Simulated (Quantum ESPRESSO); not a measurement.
# ZrS2 (P-3m1): phonons by level of theory, part 2 of 3

Wanted: the same phonon run on ZrS2 (P-3m1) at several levels.

Quantum ESPRESSO 7.5; DFT LDA, scalar-relativistic, plane waves, PseudoDojo norm-conserving pseudopotentials.

So far, frequency from the forces (cm⁻¹): step 14 (a frozen mode, PBEsol, PseudoDojo NC) 323; step 15 (mode 4) 159.

## Step 16: Relaxation, PBE, PseudoDojo NC

The potential files change with the level, under the same file names as before.

This step: DFT PBE, scalar-relativistic, plane waves, PseudoDojo norm-conserving pseudopotentials (Quantum ESPRESSO 7.5).

Input file relax.in:

```
&control
   calculation = 'vc-relax'
   prefix = 'x'
   outdir = './tmp'
   pseudo_dir = './pseudo'
   tprnfor = .true.
   tstress = .true.
   forc_conv_thr = 2.0d-05
   etot_conv_thr = 1.0d-07
   nstep = 40
/
&system
   ibrav = 0
   nat = 3
   ntyp = 2
   ecutwfc = 79
   occupations = 'fixed'
   nbnd = 14
/
&electrons
   conv_thr = 1.0d-11
   mixing_beta = 0.7
   electron_maxstep = 100
/
&ions
/
&cell
   press_conv_thr = 0.2
/
ATOMIC_SPECIES
 Zr     91.2240  Zr.upf
 S      32.0600  S.upf
CELL_PARAMETERS angstrom
     3.596063989    0.000000000    0.000000000
    -1.798031992    3.114282769    0.000000000
     0.000000000    0.000000000    5.652541887
ATOMIC_POSITIONS crystal
 Zr     0.000000000   0.000000000   0.000000000
 S      0.666666667   0.333333333   0.743139567
 S      0.333333333   0.666666667   0.256860433
K_POINTS automatic
 12 12 6 0 0 0
```

Command:

```
OMP_NUM_THREADS=1 mpirun -n 8 pw.x -nk 8 -in relax.in > relax.out
```

Wall time 5.8 min (8 MPI ranks of Arm Neoverse V1, shared host); 46 min of CPU time.

The steps of the relaxation:

```csv
step,energy less that of the first step (eV),largest force (eV/Å),pressure (GPa),volume (Å³)
1,0.0000,0.2852,6.07,63.30
2,-0.0519,0.1508,2.31,65.28
3,-0.0658,0.3271,0.48,66.65
4,-0.0741,0.3552,-0.31,67.64
5,-0.0812,0.3250,-0.59,68.34
6,-0.0901,0.2492,-0.68,69.18
7,-0.1000,0.1175,-0.53,70.27
8,-0.1073,0.0559,-0.09,71.57
9,-0.1110,0.1134,0.15,72.16
10,-0.1167,0.1455,0.39,72.87
11,-0.1236,0.1352,0.55,73.86
12,-0.1290,0.0627,0.50,75.35
13,-0.1302,0.0194,0.29,76.31
14,-0.1308,0.0051,0.07,77.39
15,-0.1309,0.0045,0.00,77.96
16,-0.1309,0.0012,-0.01,78.07
17,-0.1309,0.0002,0.00,78.07
18,-0.1318,0.0003,0.02,78.07
```

```csv
cell as run,before,after,change
a (Å),3.596,3.685,+2.5 %
b (Å),3.596,3.685,+2.5 %
c (Å),5.653,6.637,+17.4 %
volume (Å³/atom),21.10,26.02,+23.3 %
```

The atoms that moved most (Å, as changes of fractional coordinates times the final cell):

```csv
atom,dx,dy,dz,length
S2,0.000,0.000,0.256,0.256
S3,0.000,0.000,-0.256,0.256
```

The relaxed structure:

```cif
data_structure
_symmetry_space_group_name_H-M 'P 1'
_symmetry_Int_Tables_number 1
_cell_length_a 3.6854
_cell_length_b 3.6854
_cell_length_c 6.6372
_cell_angle_alpha 90.000
_cell_angle_beta 90.000
_cell_angle_gamma 120.000
_cell_volume 78.07
loop_
_atom_site_label
_atom_site_type_symbol
_atom_site_fract_x
_atom_site_fract_y
_atom_site_fract_z
_atom_site_occupancy
Zr1 Zr 0.00000 0.00000 0.00000 1
S2 S 0.66667 0.33333 0.78170 1
S3 S 0.33333 0.66667 0.21830 1
```

Numbers from this step:

| Item | Value |
| --- | --- |
| volume per atom | 26.02 Å³ |
| pressure | 0.016 GPa |
| gap on the k-mesh | 1.121 eV |

The volume changes by +23.3 % from the cell with which this run began.

## Step 17: Self-consistent run for the response, PBE, PseudoDojo NC

Input file scf.in:

```
&control
   calculation = 'scf'
   prefix = 'x'
   outdir = './tmp'
   pseudo_dir = './pseudo'
   tprnfor = .true.
   tstress = .true.
/
&system
   ibrav = 0
   nat = 3
   ntyp = 2
   ecutwfc = 66.0
   occupations = 'fixed'
   nbnd = 14
/
&electrons
   conv_thr = 1.0d-12
   mixing_beta = 0.7
   electron_maxstep = 100
/
ATOMIC_SPECIES
 Zr     91.2240  Zr.upf
 S      32.0600  S.upf
CELL_PARAMETERS angstrom
     3.685380719    0.000000000    0.000000000
    -1.842690358    3.191633326    0.000000000
     0.000000000    0.000000000    6.637171543
ATOMIC_POSITIONS crystal
 Zr     0.000000000   0.000000000   0.000000000
 S      0.666666667   0.333333333   0.781695460
 S      0.333333333   0.666666667   0.218304540
K_POINTS automatic
 9 9 4 0 0 0
```

Command:

```
OMP_NUM_THREADS=1 mpirun -n 8 pw.x -nk 8 -in scf.in > scf.out
```

Wall time 16 s (8 MPI ranks).

Read from the output:

| Quantity | Value |
| --- | --- |
| pressure | 0.018 GPa |
| gap on the k-mesh | 1.146 eV |

## Step 18: Zone-centre response, PBE, PseudoDojo NC

It starts from a fresh copy of the ground state of step 17.

Input file ph.in:

```
phonons
&inputph
   prefix = 'x'
   outdir = './tmp'
   fildyn = 'g.dyn'
   tr2_ph = 1.0d-18
   epsil = .true.
/
0.000000000000 0.000000000000 0.000000000000
```

Command:

```
OMP_NUM_THREADS=1 mpirun -n 8 ph.x -nk 8 -in ph.in > ph.out
```

Wall time 6.3 min (8 MPI ranks); 50 min of CPU time.

This step gave:

```
miss of the charge sum rule                                       : 0.04845 e
largest acoustic frequency at the zone centre before the sum rule : -0.99 cm⁻¹
highest optical zone-centre mode (no LO-TO term)                  : 318.6 cm⁻¹
lowest optical zone-centre mode                                   : 144.9 cm⁻¹
mean high-frequency dielectric constant                           : 7.994
largest Born charge in size (third of the trace)                  : 5.187 e
```

Born charge (rows field, columns displacement), before the sum rule (e), principal values of the symmetric part by kind of site:

```csv
atom,atoms with these values,low,middle,high,mean
Zr1,1,1.41,7.08,7.08,5.19
S2,2,-3.56,-3.56,-0.71,-2.61
```

In full for S2:

```
-3.56  0.00  0.00
 0.00 -3.56  0.00
 0.00  0.00 -0.71
```

The acoustic modes at Γ come out as far as 1.0 cm⁻¹ from zero, where they should vanish, a small numerical error; the Born charges miss their sum rule by 0.048 e, which is fair.

## Step 19: Zone-centre analysis, PBE, PseudoDojo NC

Input file dynmat.in:

```
&input
   fildyn = 'g.dyn'
   asr = 'crystal'
   fileig = 'dynmat.eig'
   lperm = .true.
/
```

Command:

```
dynmat.x -in dynmat.in > dynmat.out
```

The job ended after 0.45 s (1 thread).

Numbers from this step:

```
mean static dielectric constant : 34.84
```

Unit eigenvectors of the mass-weighted matrix after the sum rule; no LO-TO term. The modes at Γ (shares of kinetic energy by element, %):

```csv
mode,frequency (cm⁻¹),symmetry,Zr %,S %
1,0.0,acoustic,59,41
2,0.0,acoustic,59,41
3,0.0,acoustic,59,41
4,144.9,Eu,41,59
5,144.9,Eu,41,59
6,242.9,Eg,0,100
7,242.9,Eg,0,100
8,304.2,A1g,0,100
9,318.6,A2u,41,59
```

With PBE and PseudoDojo NC the highest optical mode lies at 319 cm⁻¹, -2.3 % from the first level, in a cell 23.3 % larger.

## Step 20: A frozen mode, PBE, PseudoDojo NC

Input file frozen.in:

```
&control
   calculation = 'scf'
   prefix = 'x'
   outdir = './tmp'
   pseudo_dir = './pseudo'
   tprnfor = .true.
/
&system
   ibrav = 0
   nat = 3
   ntyp = 2
   ecutwfc = 66.0
   occupations = 'fixed'
   nbnd = 14
/
&electrons
   conv_thr = 1.0d-11
   mixing_beta = 0.7
   electron_maxstep = 100
/
ATOMIC_SPECIES
 Zr     91.2240  Zr.upf
 S      32.0600  S.upf
CELL_PARAMETERS angstrom
     3.685380719    0.000000000    0.000000000
    -1.842690358    3.191633326    0.000000000
     0.000000000    0.000000000    6.637171543
ATOMIC_POSITIONS crystal
 Zr     0.000000000   0.000000000   0.001588508
 S      0.666666667   0.333333333   0.779435461
 S      0.333333333   0.666666667   0.216044541
K_POINTS automatic
 9 9 4 0 0 0
```

Command:

```
OMP_NUM_THREADS=1 mpirun -n 8 pw.x -nk 8 -in frozen.in > frozen.out
```

Wall time 13 s (8 MPI ranks).

Numbers from this step:

| Item | Value |
| --- | --- |
| gap on the k-mesh | 1.142 eV |
| frequency from the forces | 318.6 cm⁻¹ |
| frequency from linear response | 318.6 cm⁻¹ |

The forces give 318.6 cm⁻¹ against 318.6 cm⁻¹ from linear response after the sum rule.

## Step 21: A frozen mode, PBE, PseudoDojo NC

Changes to frozen.in since step 20:

```diff
@@ -28,5 +28,5 @@
 ATOMIC_POSITIONS crystal
- Zr     0.000000000   0.000000000   0.001588508
- S      0.666666667   0.333333333   0.779435461
- S      0.333333333   0.666666667   0.216044541
+ Zr    -0.000568343   0.003303557   0.000000000
+ S      0.667475145   0.328633545   0.781695460
+ S      0.334141811   0.661966879   0.218304540
 K_POINTS automatic
```

Elapsed: 41 s, on 8 MPI ranks.

This step gave:

```yaml
gap_on_the_k_mesh: 1.159 eV
frequency_from_the_forces: 145.8 cm⁻¹
frequency_from_linear_response: 144.9 cm⁻¹
```

The forces give 145.8 cm⁻¹ against 144.9 cm⁻¹ from linear response after the sum rule.

## Step 22: Relaxing the cell and atoms, PBE+D3(BJ), GBRV ultrasoft

The potential files change with the level, under the same file names as before.

This step: DFT PBE+D3(BJ), scalar-relativistic, plane waves, GBRV ultrasoft pseudopotentials (Quantum ESPRESSO 7.5).

Changes to relax.in since step 16:

```diff
@@ -15,5 +15,9 @@
    ntyp = 2
-   ecutwfc = 79
+   ecutwfc = 48
+   ecutrho = 288.0
    occupations = 'fixed'
    nbnd = 14
+   vdw_corr = 'grimme-d3'
+   dftd3_version = 4
+   dftd3_threebody = .false.
 /
```

Command:

```
OMP_NUM_THREADS=1 mpirun -n 8 pw.x -nk 8 -in relax.in > relax.out
```

Elapsed: 2.4 min, on 8 MPI ranks.

Relaxation path:

```csv
step,energy less that of the first step (eV),largest force (eV/Å),pressure (GPa),volume (Å³)
1,0.0000,0.2843,2.88,63.30
2,-0.0131,0.0355,0.94,64.24
3,-0.0147,0.0580,0.14,64.70
4,-0.0149,0.0606,0.03,64.81
5,-0.0151,0.0519,-0.01,64.90
6,-0.0154,0.0339,-0.02,65.01
7,-0.0155,0.0085,0.00,65.13
8,-0.0155,0.0024,0.01,65.16
9,-0.0156,0.0012,0.02,65.19
10,-0.0156,0.0037,0.03,65.23
11,-0.0157,0.0047,0.03,65.28
12,-0.0157,0.0031,0.01,65.36
13,-0.0157,0.0014,0.01,65.36
14,-0.0157,0.0003,0.00,65.36
15,-0.0158,0.0002,0.00,65.36
```

```csv
"conventional cell, symmetrised",before,after,change
a (Å),3.596,3.633,+1.0 %
b (Å),3.596,3.633,+1.0 %
c (Å),5.653,5.717,+1.1 %
volume (Å³/atom),21.10,21.79,+3.3 %
```

Final coordinates:

```cif
data_structure
_symmetry_space_group_name_H-M 'P 1'
_symmetry_Int_Tables_number 1
_cell_length_a 3.6334
_cell_length_b 3.6334
_cell_length_c 5.7170
_cell_angle_alpha 90.000
_cell_angle_beta 90.000
_cell_angle_gamma 120.000
_cell_volume 65.36
loop_
_atom_site_label
_atom_site_type_symbol
_atom_site_fract_x
_atom_site_fract_y
_atom_site_fract_z
_atom_site_occupancy
Zr1 Zr 0.00000 0.00000 0.00000 1
S2 S 0.66667 0.33333 0.74457 1
S3 S 0.33333 0.66667 0.25543 1
```

Read from the output:

- volume per atom: 21.79 Å³
- pressure: 0.001667 GPa
- gap on the k-mesh: 0.6591 eV

The volume changes by +3.3 % from the cell with which this run began.

## Step 23: Self-consistent run for the response, PBE+D3(BJ), GBRV ultrasoft

Input file scf.in:

```
&control
   calculation = 'scf'
   prefix = 'x'
   outdir = './tmp'
   pseudo_dir = './pseudo'
   tprnfor = .true.
   tstress = .true.
/
&system
   ibrav = 0
   nat = 3
   ntyp = 2
   ecutwfc = 40.0
   ecutrho = 240.0
   occupations = 'fixed'
   nbnd = 14
   vdw_corr = 'grimme-d3'
   dftd3_version = 4
   dftd3_threebody = .false.
/
&electrons
   conv_thr = 1.0d-12
   mixing_beta = 0.7
   electron_maxstep = 100
/
ATOMIC_SPECIES
 Zr     91.2240  Zr.upf
 S      32.0600  S.upf
CELL_PARAMETERS angstrom
     3.633444873    0.000000000    0.000000000
    -1.816722435    3.146655564    0.000000000
     0.000000000    0.000000000    5.717029818
ATOMIC_POSITIONS crystal
 Zr     0.000000000   0.000000000   0.000000000
 S      0.666666667   0.333333333   0.744567140
 S      0.333333333   0.666666667   0.255432860
K_POINTS automatic
 9 9 4 0 0 0
```

Command:

```
OMP_NUM_THREADS=1 mpirun -n 8 pw.x -nk 8 -in scf.in > scf.out
```

Elapsed: 8 s, on 8 MPI ranks.

Numbers from this step:

```
pressure          : 0.005000 GPa
gap on the k-mesh : 0.6974 eV
```

## Step 24: Hessian of the dispersion term, PBE+D3(BJ), GBRV ultrasoft

The dispersion term is no part of the electronic response, so its second derivatives are made apart and read by ph.x.

Input file d3hess.in:

```
&input
   prefix = 'x'
   outdir = './tmp'
   step = 0.001
/
```

Command:

```
d3hess.x -in d3hess.in > d3hess.out
```

It took 2.2 s on 1 thread.

## Step 25: Linear response at Γ, PBE+D3(BJ), GBRV ultrasoft

It starts from a fresh copy of the ground state of step 23.

ph.in is that of step 18.

Command:

```
OMP_NUM_THREADS=1 mpirun -n 8 ph.x -nk 8 -in ph.in > ph.out
```

Elapsed: 3.1 min, on 8 MPI ranks.

Read from the output:

| Item | Value |
| --- | --- |
| miss of the charge sum rule | 0.05905 e |
| largest acoustic frequency at the zone centre before the sum rule | 11.74 cm⁻¹ |
| highest optical zone-centre mode (no LO-TO term) | 323.7 cm⁻¹ |
| lowest optical zone-centre mode | 156.9 cm⁻¹ |
| mean high-frequency dielectric constant | 10.46 |
| largest Born charge in size (third of the trace) | 5.411 e |

Born charge (rows field, columns displacement), before the sum rule (e), principal values of the symmetric part by kind of site:

```csv
atom,atoms with these values,low,middle,high,mean
Zr1,1,2.11,7.06,7.06,5.41
S2,2,-3.56,-3.56,-1.06,-2.73
```

In full for Zr1:

```
7.06 0.00 0.00
0.00 7.06 0.00
0.00 0.00 2.11
```

The acoustic modes at Γ come out as far as 11.7 cm⁻¹ from zero, where they should vanish, a sizeable error of basis and grid; the Born charges miss their sum rule by 0.059 e, too much: mesh or cutoff is short for the field response.

## Step 26: Zone-centre analysis, PBE+D3(BJ), GBRV ultrasoft

dynmat.in is that of step 19.

Command:

```
dynmat.x -in dynmat.in > dynmat.out
```

The job ended after 0.46 s (1 thread).

This step gave:

```
highest optical zone-centre mode (no LO-TO term) : 323.6 cm⁻¹
lowest optical zone-centre mode                  : 156.5 cm⁻¹
mean static dielectric constant                  : 38.02
```

Unit eigenvectors of the mass-weighted matrix after the sum rule; no LO-TO term. The modes at Γ (shares of kinetic energy by element, %):

```csv
mode,frequency (cm⁻¹),Zr %,S %
1,0.0,59,41
2,0.0,59,41
3,0.0,59,41
4,156.5,41,59
5,156.5,41,59
6,250.6,0,100
7,250.6,0,100
8,321.6,0,100
9,323.6,41,59
```

With PBE+D3(BJ) and GBRV ultrasoft the highest optical mode lies at 324 cm⁻¹, -0.8 % from the first level, in a cell 3.3 % larger.

## Step 27: Check by a frozen phonon, PBE+D3(BJ), GBRV ultrasoft

Input file frozen.in:

```
&control
   calculation = 'scf'
   prefix = 'x'
   outdir = './tmp'
   pseudo_dir = './pseudo'
   tprnfor = .true.
/
&system
   ibrav = 0
   nat = 3
   ntyp = 2
   ecutwfc = 40.0
   ecutrho = 240.0
   occupations = 'fixed'
   nbnd = 14
   vdw_corr = 'grimme-d3'
   dftd3_version = 4
   dftd3_threebody = .false.
/
&electrons
   conv_thr = 1.0d-11
   mixing_beta = 0.7
   electron_maxstep = 100
/
ATOMIC_SPECIES
 Zr     91.2240  Zr.upf
 S      32.0600  S.upf
CELL_PARAMETERS angstrom
     3.633444873    0.000000000    0.000000000
    -1.816722435    3.146655564    0.000000000
     0.000000000    0.000000000    5.717029818
ATOMIC_POSITIONS crystal
 Zr     0.000000000   0.000000000   0.001844174
 S      0.666666667   0.333333333   0.741943400
 S      0.333333333   0.666666667   0.252809120
K_POINTS automatic
 9 9 4 0 0 0
```

Command:

```
OMP_NUM_THREADS=1 mpirun -n 8 pw.x -nk 8 -in frozen.in > frozen.out
```

Elapsed: 7.1 s, on 8 MPI ranks.

Numbers from this step:

```yaml
gap_on_the_k_mesh: 0.7026 eV
frequency_from_the_forces: 323.7 cm⁻¹
frequency_from_linear_response: 323.6 cm⁻¹
```

The forces give 323.7 cm⁻¹ against 323.6 cm⁻¹ from linear response after the sum rule.

## Step 28: A frozen mode, PBE+D3(BJ), GBRV ultrasoft

Changes to frozen.in since step 27:

```diff
@@ -32,5 +32,5 @@
 ATOMIC_POSITIONS crystal
- Zr     0.000000000   0.000000000   0.001844174
- S      0.666666667   0.333333333   0.741943400
- S      0.333333333   0.666666667   0.252809120
+ Zr     0.001896795   0.003350589   0.000000000
+ S      0.663967619   0.328566367   0.744567140
+ S      0.330634286   0.661899701   0.255432860
 K_POINTS automatic
```

It took 17 s on 8 MPI ranks; 2.3 min of CPU time.

This step gave:

| Quantity | Value |
| --- | --- |
| gap on the k-mesh | 0.7023 eV |
| frequency from the forces | 157.2 cm⁻¹ |
| frequency from linear response | 156.5 cm⁻¹ |

The forces give 157.2 cm⁻¹ against 156.5 cm⁻¹ from linear response after the sum rule and 156.9 cm⁻¹ before it.

## Step 29: Relaxing the cell and atoms, Wu-Cohen GGA, GBRV ultrasoft

The potential files stay those of the level before; they were made for another functional, which input_dft overrides.

This step: DFT Wu-Cohen GGA, scalar-relativistic, plane waves, GBRV ultrasoft pseudopotentials (Quantum ESPRESSO 7.5).

Changes to relax.in since step 22:

```diff
@@ -17,7 +17,5 @@
    ecutrho = 288.0
+   input_dft = 'wc'
    occupations = 'fixed'
    nbnd = 14
-   vdw_corr = 'grimme-d3'
-   dftd3_version = 4
-   dftd3_threebody = .false.
 /
```

Command:

```
OMP_NUM_THREADS=1 mpirun -n 8 pw.x -nk 8 -in relax.in > relax.out
```

Run time: 2.6 min. Hardware: 8 MPI ranks.

Step by step:

```csv
step,energy less that of the first step (eV),largest force (eV/Å),pressure (GPa),volume (Å³)
1,0.0000,0.1809,2.63,63.30
2,-0.0101,0.0261,0.95,64.16
3,-0.0119,0.1097,0.18,64.66
4,-0.0127,0.1216,-0.04,64.91
5,-0.0135,0.1165,-0.15,65.12
6,-0.0145,0.0992,-0.20,65.36
7,-0.0158,0.0677,-0.21,65.69
8,-0.0170,0.0180,-0.15,66.14
9,-0.0176,0.0226,-0.05,66.53
10,-0.0180,0.0377,0.02,66.75
11,-0.0186,0.0378,0.08,67.00
12,-0.0188,0.0175,0.07,67.10
13,-0.0189,0.0045,0.02,67.08
14,-0.0189,0.0003,0.00,67.06
15,-0.0189,0.0000,0.00,67.06
16,-0.0190,0.0000,0.00,67.06
```

```csv
"conventional cell, symmetrised",before,after,change
a (Å),3.596,3.632,+1.0 %
b (Å),3.596,3.632,+1.0 %
c (Å),5.653,5.870,+3.9 %
volume (Å³/atom),21.10,22.35,+5.9 %
```

The atoms that moved most (Å, as changes of fractional coordinates times the final cell):

```csv
atom,dx,dy,dz,length
S2,0.000,0.000,0.053,0.053
S3,0.000,0.000,-0.053,0.053
```

Final coordinates:

```xyz
3
Lattice="3.6317 0.0000 0.0000 -1.8159 3.1452 0.0000 0.0000 0.0000 5.8705" Properties=species:S:1:pos:R:3 pbc="T T T"
Zr    0.0000    0.0000    0.0000
S     1.8159    1.0484    4.4158
S     0.0000    2.0968    1.4547
```

This step gave:

| Item | Value |
| --- | --- |
| volume per atom | 22.35 Å³ |
| pressure | 0.001 GPa |
| gap on the k-mesh | 0.7538 eV |

The volume changes by +5.9 % from the cell with which this run began.

## Step 30: Self-consistent run for the response, Wu-Cohen GGA, GBRV ultrasoft

Input file scf.in:

```
&control
   calculation = 'scf'
   prefix = 'x'
   outdir = './tmp'
   pseudo_dir = './pseudo'
   tprnfor = .true.
   tstress = .true.
/
&system
   ibrav = 0
   nat = 3
   ntyp = 2
   ecutwfc = 40.0
   ecutrho = 240.0
   input_dft = 'wc'
   occupations = 'fixed'
   nbnd = 14
/
&electrons
   conv_thr = 1.0d-12
   mixing_beta = 0.7
   electron_maxstep = 100
/
ATOMIC_SPECIES
 Zr     91.2240  Zr.upf
 S      32.0600  S.upf
CELL_PARAMETERS angstrom
     3.631745282    0.000000000    0.000000000
    -1.815872640    3.145183676    0.000000000
     0.000000000    0.000000000    5.870481149
ATOMIC_POSITIONS crystal
 Zr     0.000000000   0.000000000   0.000000000
 S      0.666666667   0.333333333   0.752204778
 S      0.333333333   0.666666667   0.247795222
K_POINTS automatic
 9 9 4 0 0 0
```

Command:

```
OMP_NUM_THREADS=1 mpirun -n 8 pw.x -nk 8 -in scf.in > scf.out
```

It took 7.7 s on 8 MPI ranks; 60 s of CPU time.

Numbers from this step:

```yaml
pressure: 0.004667 GPa
gap_on_the_k_mesh: 0.7978 eV
```

## Step 31: Linear response at Γ, Wu-Cohen GGA, GBRV ultrasoft

It starts from a fresh copy of the ground state of step 30.

ph.in is that of step 25.

Command:

```
OMP_NUM_THREADS=1 mpirun -n 8 ph.x -nk 8 -in ph.in > ph.out
```

Run time: 3.1 min. Hardware: 8 MPI ranks.

Read from the output:

| Quantity | Value |
| --- | --- |
| miss of the charge sum rule | 0.06979 e |
| largest acoustic frequency at the zone centre before the sum rule | -5.6 cm⁻¹ |
| highest optical zone-centre mode (no LO-TO term) | 322.3 cm⁻¹ |
| lowest optical zone-centre mode | 157.2 cm⁻¹ |
| mean high-frequency dielectric constant | 10.43 |
| largest Born charge in size (third of the trace) | 5.426 e |

Born charge (rows field, columns displacement), before the sum rule (e), principal values of the symmetric part by kind of site:

```csv
atom,atoms with these values,low,middle,high,mean
Zr1,1,1.98,7.15,7.15,5.43
S2,2,-3.61,-3.61,-0.99,-2.74
```

In full for Zr1:

```
7.15 0.00 0.00
0.00 7.15 0.00
0.00 0.00 1.98
```

The acoustic modes at Γ come out as far as 5.6 cm⁻¹ from zero, where they should vanish, a small numerical error; the Born charges miss their sum rule by 0.070 e, too much: mesh or cutoff is short for the field response.

## Step 32: Modes with the sum rule, Wu-Cohen GGA, GBRV ultrasoft

dynmat.in is that of step 26.

Command:

```
dynmat.x -in dynmat.in > dynmat.out
```

The job ended after 0.46 s (1 thread).

Read from the output:

```yaml
highest_optical_zone_centre_mode_no_lo_to_term: 322.4 cm⁻¹
lowest_optical_zone_centre_mode: 157.1 cm⁻¹
mean_static_dielectric_constant: 37.79
```

Unit eigenvectors of the mass-weighted matrix after the sum rule; no LO-TO term. The modes at Γ (shares of kinetic energy by element, %):

```csv
mode,frequency (cm⁻¹),symmetry,Zr %,S %
1,0.0,acoustic,59,41
2,0.0,acoustic,59,41
3,0.0,acoustic,59,41
4,157.1,Eu,41,59
5,157.1,Eu,41,59
6,249.7,Eg,0,100
7,249.7,Eg,0,100
8,311.9,A1g,0,100
9,322.4,A2u,41,59
```

With Wu-Cohen GGA and GBRV ultrasoft the highest optical mode lies at 322 cm⁻¹, -1.1 % from the first level, in a cell 5.9 % larger.

(Part 2 of 3 ends here.)

[Host names and launcher messages were left out of these logs when they were recorded.]

[Logs are printed without paths, hosts, clocks, repeated set-up lines and the standing remarks that a program may print on its own settings, such as how far it seeks lower states.]

[Hosts, paths, dates, database ids (printed as entryN), source tags and the programs' standing remarks are cut or masked in the printed files.]
